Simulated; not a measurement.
# Charge state +1 of V_O in MgO (Fm-3m), part 2 of 2

One charge state (+1) of a vacancy in MgO (Fm-3m), run in a cell of 54 host atoms with 1 O taken out.

Plane-wave PAW DFT, r2SCAN; relaxation and single points of a defect supercell at fixed charge in a uniform background.

So far: The starting structure; Geometry, r2SCAN.

## (3) Levels and charges at this geometry

Level of this step: plane-wave PAW DFT, r2SCAN; single point of a charged defect supercell on the structure relaxed with r2SCAN; PAW set soft_1.

Defect states can disperse in a cell of this size, so the energy is taken again at a 2×2×2 shifted mesh, on the relaxed structure. This run also reports how far each state near the gap is spread, and the spin density at the nuclei.

The sampling is now a 2×2×2 shifted mesh.

qp1_M1.point/input.yaml

```yaml
crystal:
  checkpoint: "../qp1_M1.relax.run"
  host: checkpoint
total_charge: 1
basis:
  ecutwfc: 500
  xc_grid: 2
hamiltonian:
  xc: r2scan
  pseudopotentials: { kind: paw, paw: { folder: soft_1 } }
kpoints:
  mp_grid: { grid: [2, 2, 2], shift: [0.5, 0.5, 0.5] }
magnetization:
  spin_polarized: true
  initial_magnetization: 1
  spin_locking: { lock_magnetization: hard }
scf:
  occupations: { method: fermi_dirac, width: 0.01 }
  max_iter: 100
output:
  forces: true
  eigenvalues: true
  charged_corrections:
    epsilon: 3.24
    static_epsilon: 10.37
    defect_position: [0.5, 0.5, 0.5]
  eigenstates: { localisation: true }
  populations: true
  efg: {}
checkpoint:
  read: "../qp1_M1.relax.run"
  write: "../qp1_M1.point.run"
  compress: false
  write_wavefunctions: false
  write_every: 100000
```

Launch:

```sh
$ dft run input.yaml --threads 4 --pin off --max-ram 7536MiB --backend cpu --events-out ev --progress --plain --runs-dir out
```

Numbers of over 12 decimals in the logs are rounded to 6 here.

The log of the run:

```text
[...]
crystal.checkpoint: the structure is that of <dir>, a `relax` run, at its step 4: its result, under r2scan at a charge of 1 e; 53 atoms read, 0 with a starting moment; crystal.structure_sha256 for this input is
[...]
Crystal: 53 atoms, lattice volume = 502.776 Å³
Basis set: ecut = 500 eV, 12675 PW (Γ), exchange–correlation on 144×144×144 points (8 copies of the dense FFT grid, shifted against one another)
Bands: 266, of which v1, the nominal top of the filled ones, is band 213 counted from 1 (212 counted from 0)
Symmetry: 1 space group operations
[...]
k-points: 4 of 8 (time reversal used)
[...]
Stability of the state it starts from, as read at its close in the collinear treatment: not read, because the mixer in use, unlike msr1, does not test its closes by its own steps (another_mixer); its run was given moments
Starting moments: Σ|m| = 1 μB on 53 of 53 sites; this step starts from the density that it was given
[...]
SCF iter   9: F=-66892.170257 eV  HF=-66892.170257 eV  |F-HF|=2.98e-9  |Δ(HF+E_count)|=   6.49e-9  Δρ=1.34e-6 (↑1.34e-6 ↓1.34e-6)  dr2=2.29e-8  dr2_τ=5.12e-10  dr2_m=1.00e-10  M=1.000 μB ∫|m|=1.078 μB  ethr=1.49e-11  ⟨swp⟩=3.5  Hψ=5668  notcnv=0
SCF 1 converged in 9 iterations: F = -66892.170257 eV  dr2 = 2.29e-8
[...]
this state was not tested for a lower state beside it, because the mixer in use, unlike msr1, does not test its closes by its own steps (another_mixer; see scf.mixing.algorithm and scf.lower_state_search)
SCF converged after 9 iterations
Magnetization: 1.0000 μB (213.0000 up, 212.0000 down)
Absolute magnetization: 1.0709 μB (∫|ρ↑−ρ↓|, with the PAW one-centre terms)
[...]
Per-site moments (μB) at R_I (Å): [(-3.269183296711536e-8, 0.862120), (0.000817402, 0.866786), (0.000404468, 0.866413), [... 50 left out ...]
Free energy (F): -66892.170257 eV
[...]
Internal energy: -66892.170257 eV  (E = F + TS)
E sigma→0 (E₀):  -66892.170257 eV
Fermi energy:    10.442963 (↑ 11.779875, ↓ 9.347164) eV
[...]
--- Forces (eV/Å), atoms counted from 1 ---
  atom   1  Mg    -0.00488726     0.00753483    -0.00091515
  atom   2  O      0.00214575    -0.00273700     0.00070118
  [... 13 atoms left out ...]
  atom  16  O      0.01210236    -0.01351092    -0.00076937
  [... 11 atoms left out ...]
  atom  28  Mg     0.00301189    -0.00637755     0.02925103
  atom  29  O      0.01096125     0.01363640    -0.00557564
  [... 2 atoms left out ...]
  atom  32  Mg     0.00631904     0.03729640     0.00750505
  atom  33  O      0.01402157    -0.00649463     0.01252193
  atom  34  Mg    -0.03773579    -0.00579775     0.00485577
  [... 9 atoms left out ...]
  atom  44  Mg     0.03018227    -0.00027448     0.00575292
  atom  45  O     -0.00979995     0.01508400     0.00725000
  atom  46  Mg     0.00006555    -0.02764263     0.00204530
  [... 3 atoms left out ...]
  atom  50  Mg    -0.00347083    -0.00387812    -0.03564465
  [... 3 atoms left out ...]
  max |Σ_I F_I| component: 1.20e-2 eV/Å
--- PAW observables at the nuclei: V_zz in 10²¹ V/m², potentials from the cell's mean, atoms counted from 1 ---
  [... 30 lines on atoms farther from the defect left out ...]
  atom  16  O  V_zz =    +1.042098   η = 0.6100   by run symmetry: allowed
            electrostatic potential = -624.036144 V   contact ρ = 2153.587282 e/Å³   contact ρ_s (e/Å³): all electrons +0.158214, valence +0.188806
  [... 22 lines on atoms farther from the defect left out ...]
  atom  28  Mg V_zz =    +1.112831   η = 0.0025   by run symmetry: allowed
[...]
atom  29  O  V_zz =    +1.055527   η = 0.5831   by run symmetry: allowed
[...]
atom  32  Mg V_zz =    +1.123027   η = 0.0114   by run symmetry: allowed
[...]
atom  33  O  V_zz =    +1.051698   η = 0.5906   by run symmetry: allowed
[...]
atom  34  Mg V_zz =    +1.117558   η = 0.0116   by run symmetry: allowed
[...]
atom  44  Mg V_zz =    +1.116675   η = 0.0065   by run symmetry: allowed
[...]
atom  45  O  V_zz =    +1.055360   η = 0.5813   by run symmetry: allowed
[...]
atom  46  Mg V_zz =    +1.117189   η = 0.0081   by run symmetry: allowed
[...]
atom  50  Mg V_zz =    +1.123211   η = 0.0116   by run symmetry: allowed
[...]
--- Charged-cell corrections in eV (Makov–Payne, q = +1.000 e, ε = 3.240 of the electrons, 10.370 with the ions) ---
[...]
E_corr1          = +0.807157  (monopole, q²α_M/2εL)
  F Makov-Payne    = n/a  (the rows are of the electrons' constant alone; dft place-levels tells what screens the charge)
[...]
--- Band table (eV; the first three rows and the last of 8) ---
[...]
[... further k-points left out ...]
--- Löwdin populations: 53 sites ---
  site symbol       q [e]    m [muB]
     0     Mg      8.4278     0.0001
     1      O      7.4192     0.0008
  [... 13 atoms left out ...]
    15      O      7.4154     0.0200
  [... 11 atoms left out ...]
    27     Mg      8.5067     0.0728
    28      O      7.4154     0.0199
  [... 2 atoms left out ...]
    31     Mg      8.5063     0.0724
    32      O      7.4154     0.0198
    33     Mg      8.5064     0.0724
  [... 9 atoms left out ...]
    43     Mg      8.5067     0.0728
    44      O      7.4154     0.0199
    45     Mg      8.5068     0.0728
  [... 3 atoms left out ...]
    49     Mg      8.5064     0.0725
  [... 3 atoms left out ...]
  spilling = 0.009227 (of n_electrons = 425.000000)
```

It took 2 min on 4 threads of Arm Neoverse V2, shared host; peak memory 3.8 GiB; 7.9 min of CPU time.

Under r2SCAN at a 2×2×2 shifted mesh the largest force component on this structure is 0.04 eV/Å.

States next to the filling edge at the first k-point, on the run's own zero (eigenstates.tsv). The participation number counts the atoms that a state is spread over, of 53; bands count from 0.

```csv
spin,band,energy (eV),occupation,participation,largest share on,share
down,206,7.019,1.00,22.1,O8,0.09
down,207,7.061,1.00,26.5,O2,0.07
down,208,7.176,1.00,27.6,O2,0.06
down,209,7.176,1.00,27.6,O53,0.06
down,210,7.451,1.00,27.3,O20,0.05
down,211,7.451,1.00,27.3,O8,0.05
down,212,11.236,0.00,13.2,Mg28,0.11
down,213,14.087,0.00,51.2,Mg28,0.03
down,214,15.237,0.00,33.3,Mg44,0.05
down,215,15.564,0.00,17.9,Mg28,0.10
down,216,15.564,0.00,17.9,Mg32,0.12
up,207,7.038,1.00,24.3,O2,0.08
up,208,7.161,1.00,27.8,O2,0.06
up,209,7.161,1.00,27.8,O53,0.06
up,210,7.438,1.00,26.9,O20,0.06
up,211,7.439,1.00,26.9,O8,0.05
up,212,9.400,1.00,12.8,Mg28,0.11
up,213,13.910,0.00,50.4,Mg44,0.03
up,214,14.860,0.00,24.4,Mg44,0.07
up,215,15.017,0.00,13.3,Mg28,0.13
up,216,15.018,0.00,13.3,Mg32,0.14
up,217,16.024,0.00,50.8,O2,0.03
```

Under r2SCAN at the first k-point of a 2×2×2 shifted mesh, the highest filled state is spin up, spread over 13 of 53 atoms, and the lowest empty one, 1.84 eV above it, is spin down, spread over 13 of 53 atoms.

Valence electrons by atom (Löwdin), nearest atoms first, with the excess over far atoms of the same element, which can also hold differences between inequivalent host sites (the log counts sites from 0):

```csv
atom,distance from the centre (Å),electrons,excess
Mg46,2.20,8.507,0.072
Mg34,2.20,8.506,0.072
Mg50,2.20,8.506,0.072
Mg28,2.21,8.507,0.072
Mg44,2.21,8.507,0.072
Mg32,2.21,8.506,0.072
O29,2.95,7.415,-0.008
O33,2.95,7.415,-0.008
```

The atoms' spheres hold 0.29 of the 1 μB, none over 0.02 μB.

Contact couplings A = (2/3) μ0 ge μB gN μN ρs / (2S h), for each element's most abundant magnetic isotope:

```csv
atom,isotope,distance from the centre (Å),contact spin density (e/Å³),A (MHz)
O22,17O,2.95,0.160,-14.4
O29,17O,2.95,0.160,-14.4
O10,17O,2.95,0.160,-14.4
O45,17O,2.95,0.160,-14.4
O26,17O,2.95,0.160,-14.3
O33,17O,2.95,0.160,-14.3
O24,17O,2.95,0.159,-14.3
O39,17O,2.95,0.159,-14.3
O43,17O,2.95,0.158,-14.2
O16,17O,2.95,0.158,-14.2
```

From the caveats of place-levels on the r2SCAN run of this state at a 2×2×2 shifted mesh, each cut to its opening words:

- charge +1 (1 μB): its alignment with the host at atomic sites is doubtful: the cell is too small to show whether the defect's potential has decayed: take a larger one
- charge +1 (1 μB): flagged: stability check not made

## (4) Outcome

```
charge                                                                 : +1
total moment                                                           : 1.00 μB, locked in the input
energy gained in the first finished relaxation of this state as set up : 1.32 eV, from the randomly displaced start
largest displacement from the ideal sites                              : 0.10 Å
atoms nearest to the centre                                            : Mg 2.20, Mg 2.20, Mg 2.20, Mg 2.21, Mg 2.21, Mg 2.21 Å
correction by place-levels, image charge and alignment (r2SCAN)        : 0.10 eV
highest filled state at the first k-point                              : spin up, spread over 13 of 53 atoms
lowest empty state at the first k-point                                : 1.84 eV above it, spin down, spread over 13 of 53 atoms
largest contact hyperfine coupling                                     : -14.4 MHz (17O, O22)
```

What this shows: At charge +1 the cell relaxes by 1.32 eV from its start (a figure that depends in part on that start) in its first finished relaxation; after the last one (r2SCAN) atoms stand up to 0.10 Å from the ideal sites; at the first k-point the highest filled state is spread over 13 of 53 atoms and the lowest empty one lies 1.84 eV above it. place-levels (r2SCAN) holds charge +1 at 1 μB, and puts (+2/+1) at 1.63 eV and (+1/0) at 3.05 eV above the valence top, with a gap of 5.68 eV. The energy fell by 1.315 eV from the randomly displaced start; against the sites as typed, Mg34 ends farthest off, by 0.10 Å, once the mean shift is taken out. Against a neutral run at the same places, place-levels reads the difference in charge as narrow (0.63 Å where it is widest against the cell, wide from 1.26 Å); the carrier so read can be that of either run. Keep in mind: the images are only 8.9 Å apart; r2SCAN makes the gap too small and tends to spread out bound carriers.

[Logs are printed without paths, hosts, clocks, repeated set-up lines and the standing remarks that a program may print on its own settings, such as how far it seeks lower states.]

[Hosts, paths, dates, database ids (printed as entryN), source tags and the programs' standing remarks are cut or masked in the printed files.]

[A defect's name tells the site on which it was built; relaxed atoms can leave that site.]

[For some hosts the program warned that the k-mesh of the response run may be too coarse for force constants and the static dielectric constant; such warnings are not shown here.]
